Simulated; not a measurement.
# Angle-resolved view of monolayer V2O5, part 5 of 6

Wanted: the bands by layer, the work function or ionisation potential, and valence spectra of monolayer V2O5.

DFT, PBEsol+U, plane-wave PAW, default files, scalar-relativistic.

So far, gap on the k-mesh (eV): step 3 (relaxation) 2.56.

### 5. Before relaxation

The unrelaxed cell shows how much of the result comes from relaxation.

input.yaml

```yaml
crystal:
  lattice:
    - [6.2899, 0.0, 0.0]
    - [1.605672, 6.39885, 0.0]
    - [0.0, 0.0, 19.5947179511]
  atoms:
    - { symbol: O, position: [0.482362709, 0.290399783, 0.617243789] }
    - { symbol: O, position: [0.138489269, 0.86323153, 0.597537413] }
    - { symbol: O, position: [0.115736909, 0.295941379, 0.53906538] }
    - { symbol: V, position: [0.410548939, 0.290811768, 0.538934069], spin: 2.0 }
    - { symbol: V, position: [0.247864533, 0.833486605, 0.522765435], spin: 2.0 }
    - { symbol: O, position: [0.460936366, 0.986210952, 0.513400205] }
    - { symbol: O, position: [0.364430629, 0.563229841, 0.509284116] }
    - { symbol: O, position: [0.785068973, 0.64621795, 0.490715884] }
    - { symbol: O, position: [0.688563236, 0.223236839, 0.486599795] }
    - { symbol: V, position: [0.901635069, 0.375961187, 0.477234565], spin: 2.0 }
    - { symbol: V, position: [0.738950663, 0.918636023, 0.461065931], spin: 2.0 }
    - { symbol: O, position: [0.033762693, 0.913506412, 0.46093462] }
    - { symbol: O, position: [0.011010333, 0.346216261, 0.402462587] }
    - { symbol: O, position: [0.667136893, 0.919048008, 0.382756211] }
magnetization:
  spin_polarized: true
kpoints:
  mp_grid: { grid: [4, 4, 1] }
scf:
  occupations: { method: fermi_dirac, width: 0.02 }
  n_extra_bands: 18
hamiltonian:
  xc: pbesol
  pseudopotentials: { kind: paw }
  hubbard:
    projectors: ortho-atomic
    sites: [{ species: V, l: d, u_eff: 3.25 }]
output:
  forces: true
  write_potential: true
  volumetric_format: []
  dos:
    projected: true
    de: 0.05
    e_range: [-30, 12]
    method: { smearing: { sigma: 0.12, scheme: gaussian } }
  eigenstates:
    kpoints:
      - [0.5, 0.0, 0.0]
      - [0.4375, 0.0, 0.0]
      - [0.375, 0.0, 0.0]
      - [0.3125, 0.0, 0.0]
      - [0.25, 0.0, 0.0]
      - [0.1875, 0.0, 0.0]
      # [... 30 more points ...]
      - [0.41666667, -0.41666667, 0.0]
      - [0.45833333, -0.45833333, 0.0]
    e_range: [-8.0, 6.0]
    unfold:
      supercell_matrix: [[1, 0, 0], [0, 1, 0], [0, 0, 1]]
      layers:
        axis: 3
        edges: [0.17862, 0.432337, 0.450418, 0.549582, 0.567662, 0.821379]
```

The run is started by

```console
> dft run input.yaml --threads 4 --pin off --max-ram 14336MiB --backend cpu --events-out ev --progress --plain --runs-dir out
```

Numbers of over 12 decimals in the logs are rounded to 6 here.

What it wrote:

```text
[...]
Crystal: 14 atoms, lattice volume = 788.651 Å³
Basis set: ecut = 420 eV, 15379 PW (Γ), exchange–correlation on 90×90×270 points (8 copies of the dense FFT grid, shifted against one another)
Bands: 74, of which v1, the nominal top of the filled ones, is band 56 counted from 1 (55 counted from 0)
Symmetry: 2 space group operations
[...]
k-points: 10 of 16
[...]
Starting moments: Σ|m| = 8 μB on 4 of 14 sites
[...]
SCF iter   1: F=—  HF=-17159.554728 eV  |F-HF|=—  |Δ(HF+E_count)|=         —  Δρ=8.48e-2 (↑8.48e-2 ↓5.16e-2)  dr2=1.19e2  dr2_m=1.06e1  M=0.000 μB ∫|m|=2.433 μB  β_m=0.30  ethr=3.10e-3  ⟨swp⟩=7.2  Hψ=5664  notcnv=0
[...]
SCF iter  29: F=-17141.359913 eV  HF=-17141.359913 eV  |F-HF|=1.06e-9  |Δ(HF+E_count)|=  7.28e-11  Δρ=2.61e-7 (↑1.32e-7 ↓2.61e-7)  dr2=1.18e-9  dr2_m=9.40e-11  M=0.000 μB ∫|m|=0.000 μB  ethr=1.97e-12  ⟨swp⟩=4.5  Hψ=6450  notcnv=0
SCF 1 converged in 29 iterations: F = -17141.359913 eV  dr2 = 1.18e-9
[...]
SCF converged after 29 iterations
Magnetization: 0.0000 μB (56.0000 up, 56.0000 down)
Absolute magnetization: 0.0000 μB (∫|ρ↑−ρ↓|, with the PAW one-centre terms)
[...]
Per-site moments (μB) at R_I (Å): [(-5.678039972336882e-6, 0.659742), (-9.945954939483616e-7, 0.664202), (-1.3063769798527052e-6, 0.739520), (4.979814391142979e-6, 0.659742), (1.820378680288291e-6, 0.664202), (-2.9787124026568613e-7, 0.771969), (-1.4899500644564098e-6, 0.732106), (-1.4899500645520303e-6, 0.732106), (-2.978712400894253e-7, 0.771969), (1.8203786801696763e-6, 0.664202), (4.979814391187649e-6, 0.659742), (-1.3063769798952807e-6, 0.739520), (-9.94595493909352e-7, 0.664202), (-5.678039972361296e-6, 0.659742)]
Free energy (F): -17141.359913 eV
[...]
Internal energy: -17141.359913 eV  (E = F + TS)
E sigma→0 (E₀):  -17141.359913 eV
Fermi energy:    -4.604485 eV
[...]
--- Forces (eV/Å), atoms counted from 1 ---
  atom   1  O     -0.53567335    -0.01898481    -1.73547034
  atom   2  O      0.76436799    -0.18514008    -1.58338280
  atom   3  O      0.12142009     0.16314126    -0.56853571
  atom   4  V      0.14401732     0.18385746     1.24073041
  atom   5  V     -0.60701566    -0.05150156     0.86135290
  atom   6  O     -0.11821121    -0.01736533    -0.07833276
  atom   7  O     -0.17723750     0.15369858     0.26854315
  atom   8  O      0.17723750    -0.15369858    -0.26854315
  atom   9  O      0.11821121     0.01736533     0.07833276
  atom  10  V      0.60701566     0.05150156    -0.86135290
  atom  11  V     -0.14401732    -0.18385746    -1.24073041
  atom  12  O     -0.12142009    -0.16314126     0.56853571
  atom  13  O     -0.76436799     0.18514008     1.58338280
  atom  14  O      0.53567335     0.01898481     1.73547034
  max |Σ_I F_I| component: 2.78e-17 eV/Å
--- Band table (eV; the first three rows and the last of 20) ---
  k-point 0 ↑: bands = [... 52 lower, -6.2436, -6.1524, -5.9849, -5.9400, -3.0942, -3.0287, -2.3818, -2.2803, ... 14 higher]
  k-point 1 ↑: bands = [... 52 lower, -6.3396, -6.1228, -5.9167, -5.8916, -3.1428, -3.0496, -2.4353, -2.3134, ... 14 higher]
  k-point 2 ↑: bands = [... 52 lower, -6.3289, -6.1002, -5.9154, -5.8910, -3.1797, -3.0853, -2.3965, -2.2889, ... 14 higher]
  k-point 9 ↓: bands = [... 52 lower, -6.3092, -6.1010, -5.9885, -5.8091, -3.4038, -3.3698, -2.5846, -2.4029, ... 14 higher]
Occupation matrices written to <dir>
```

Elapsed: 2.2 min, on 4 threads of Arm Neoverse V2, shared host; peak memory 3.7 GiB; 8.7 min of CPU time.

Numbers from this step:

```
free energy                                                         : -17141.3599 eV
Fermi energy                                                        : -4.604 eV
gap on the k-mesh                                                   : 2.405 eV
share of occupied states in no projected shell                      : 0.0051 of the occupied states in the window
ionisation potential, upper face                                    : 8.803 eV
upper vacuum level less the lowest empty level (Kohn–Sham affinity) : 6.397 eV
ionisation potential, lower face                                    : 8.803 eV
```

A(k,E), total, spin up over k along the path and E. Zero: valence-band maximum.

Ten even steps from '_' (0.1 eV⁻¹) to '@' (9.2 eV⁻¹), each cell a mean:
```
++++++============++++++++++++++++==============++++======++
================----::::::------==============--------------
**++++++++++++++++++++++++++++++++++++++++++++++++++++++++++
++++****######%%%%%%%%%%########################**********##
++++++++++++++++++++++++++++++++++++++++++++++++++++**++++++
::::::------------------::....::::::------------::::::......
::........________........::::::......________......::::::::
____________________________________________________________
____________________________________________________________
____________________________________________________________
============================================================
##################################################****######
##################************##############******##********
################%%%%%%%%@@@@@@%%%%%%########%%%%%%@@@@@@@@@@
####################%%%%##******######################******
******####%%%%####************######%%%%%%####**************
**++++++========++++++++++****++++++========++++++++++******
====++++++++++++==========----======++++++++++==========----
................::::::::::::::::::::..............::::::::::
____________________________________________________________
____________________________________________________________
____________________________________________________________
```
Columns: k along the path (Å⁻¹) from 0 to 2.42 (not evenly spaced); rows upwards: E (eV) from -6.50 to 5.92.

Peaks of A(k,E) at the labelled points: for each region the eleven nearest the zero at most, each over 6 % of that point's highest, and the highest may be left out; weight and spread sum the levels within three half widths or 0.3 eV, so near peaks share levels. Peaks of the spectral function, the first 40 of 161 rows:

```
point  weight on  E (eV)  A (1/eV)  weight near the peak  rms spread of levels (eV)
(½,0)      total   -2.94     13.05                    10                      0.273
(½,0)      total   -2.54     14.42                    14                      0.266
(½,0)      total    -2.3     14.42                    14                      0.257
(½,0)      total      -2     14.21                    12                       0.26
(½,0)      total    -1.6     16.15                    14                      0.262
(½,0)      total   -1.32     15.73                    14                      0.243
(½,0)      total   -0.92     14.18                    16                      0.302
(½,0)      total   -0.56     16.11                    12                      0.198
(½,0)      total   -0.08     11.14                     8                      0.191
(½,0)      total    2.52     9.384                     4                      0.011
(½,0)      total    3.28     11.43                     8                      0.166
(½,0)        top    -3.4     0.738                 0.848                      0.303
(½,0)        top   -2.94     1.804                 1.366                      0.211
(½,0)        top   -2.54     2.585                 2.189                      0.247
(½,0)        top      -2     3.369                 2.858                       0.24
(½,0)        top   -1.62     4.413                 3.766                      0.255
(½,0)        top   -1.34     3.751                 3.652                       0.25
(½,0)        top   -0.92     3.285                 3.617                      0.304
(½,0)        top   -0.54     3.375                 3.013                      0.264
(½,0)        top    -0.1     1.824                 1.556                      0.187
(½,0)        top    2.52     0.402                 0.143                      0.011
(½,0)        top    3.28      0.92                 0.676                      0.162
(½,0)     middle   -3.44     10.21                 8.383                      0.175
(½,0)     middle   -2.96     7.931                  6.03                      0.283
(½,0)     middle    -2.3     8.309                  7.27                      0.245
(½,0)     middle   -2.02     6.507                 5.403                      0.247
(½,0)     middle   -1.54     6.268                 5.987                      0.288
(½,0)     middle    -1.3     6.979                 6.497                      0.267
(½,0)     middle    -0.9     6.413                 7.343                      0.296
(½,0)     middle   -0.58      7.86                 5.526                       0.19
(½,0)     middle   -0.08     6.438                 4.091                      0.182
(½,0)     middle    2.52     7.381                 3.197                      0.011
(½,0)     middle    3.28     8.241                 5.678                      0.166
    Γ      total    -3.8      14.7                    10                      0.233
    Γ      total   -3.34     8.509                    10                      0.355
    Γ      total   -2.68     19.03                    14                      0.179
    Γ      total   -1.98     17.34                    12                       0.21
    Γ      total   -1.56      13.7                    14                      0.276
    Γ      total   -1.32     16.12                    14                      0.271
    Γ      total    -0.9     13.31                    12                      0.289
```

Maxima picked by a test of local sharpness, so broad peaks and shoulders can be missing; peaks within 0.45 eV of a curve's cut are left out. Valence peaks, by row:

```
photon energy (eV)  binding energy (eV)  height (% of the maximum within 13 eV)  main shell  its share (%)
              21.2                3.695                                   66.17        O 2p          75.27
              21.2                2.645                                   88.02        O 2p          77.81
              21.2                1.795                                     100        O 2p          82.81
              21.2               0.6454                                   90.98        O 2p          94.28
               150                16.95                                   23.53        O 2s          92.11
               150                   16                                      88        O 2s          89.86
               150                15.35                                   72.83        O 2s          88.73
               150                3.695                                   70.59        O 2p          50.24
               150                2.645                                   92.15        O 2p          53.41
               150                1.845                                     100        O 2p          59.65
               150               0.6954                                   73.57        O 2p          83.31
              1487                16.95                                   178.7        O 2s           94.6
              1487                   16                                   629.8        O 2s          97.69
              1487                 15.3                                   494.8        O 2s          97.84
              1487                3.695                                   59.92        O 2p          46.44
              1487                2.645                                   82.31        O 2p          46.26
              1487                1.895                                     100        O 2p          44.95
              1487               0.6454                                   63.15        O 2p          75.44
              9252                16.95                                   517.3        O 2s          87.03
              9252                   16                                    1698        O 2s          96.46
              9252                 15.3                                    1316        O 2s          97.58
              9252                3.795                                   44.06        V 4s           46.1
              9252                1.895                                     100        O 2s          62.16
              9252               0.6954                                   43.13        O 2p          48.76
```

From the valence-band maximum. The planar mean, electrostatic potential by z:

```
z (Å)  planar mean, electrostatic potential (eV)
    0                                       8.80
    1                                       8.80
    2                                       8.80
    3                                       8.80
    4                                       8.80
    5                                       8.80
    6                                       8.78
    7                                       7.73
    8                                       4.67
    9                                      -2.10
   10                                      -6.60
   11                                       1.92
   12                                       5.06
   13                                       8.62
   14                                       8.80
   15                                       8.80
   16                                       8.80
   17                                       8.80
   18                                       8.80
   19                                       8.80
```

Spectra as before, but with a recipe of its own (widths, and in some runs the light), which changes peak heights and what is resolved: Gaussian 0.3 eV, Lorentzian 0.2 eV plus 0 times the binding energy, unpolarised light, analyser at 54.7°, emission 0° from the normal, Fermi edge at 77 K; some photon energies differ too.

Levels are drawn here with a half width of 0.15 eV, so heights of A(k,E) don't compare between steps with other widths.

Side by side:

```
                                                                quantity  this run  base run  difference
                                   ionisation potential, upper face (eV)    8.8026    8.7728      0.0298
upper vacuum level less the lowest empty level (Kohn–Sham affinity) (eV)    6.3973    6.2101       0.187
                                                  gap on the k-mesh (eV)    2.4053    2.5628      -0.158
```

One result that differs is the gap on the k-mesh, 2.41 eV against 2.56 eV.

No moment survives the cycle: this start ends non-magnetic.

(Continued in part 6 of 6.)

[Logs are printed without paths, hosts, clocks, repeated set-up lines and the standing remarks that a program may print on its own settings, such as how far it seeks lower states.]

[Hosts, paths, dates, database ids (printed as entryN), source tags and the programs' standing remarks are cut or masked in the printed files.]

[Maps of the electrostatic potential energy from the program leave out the sawtooth potential of an applied field or a dipole correction, so their vacuum need not be flat; work functions include it.]
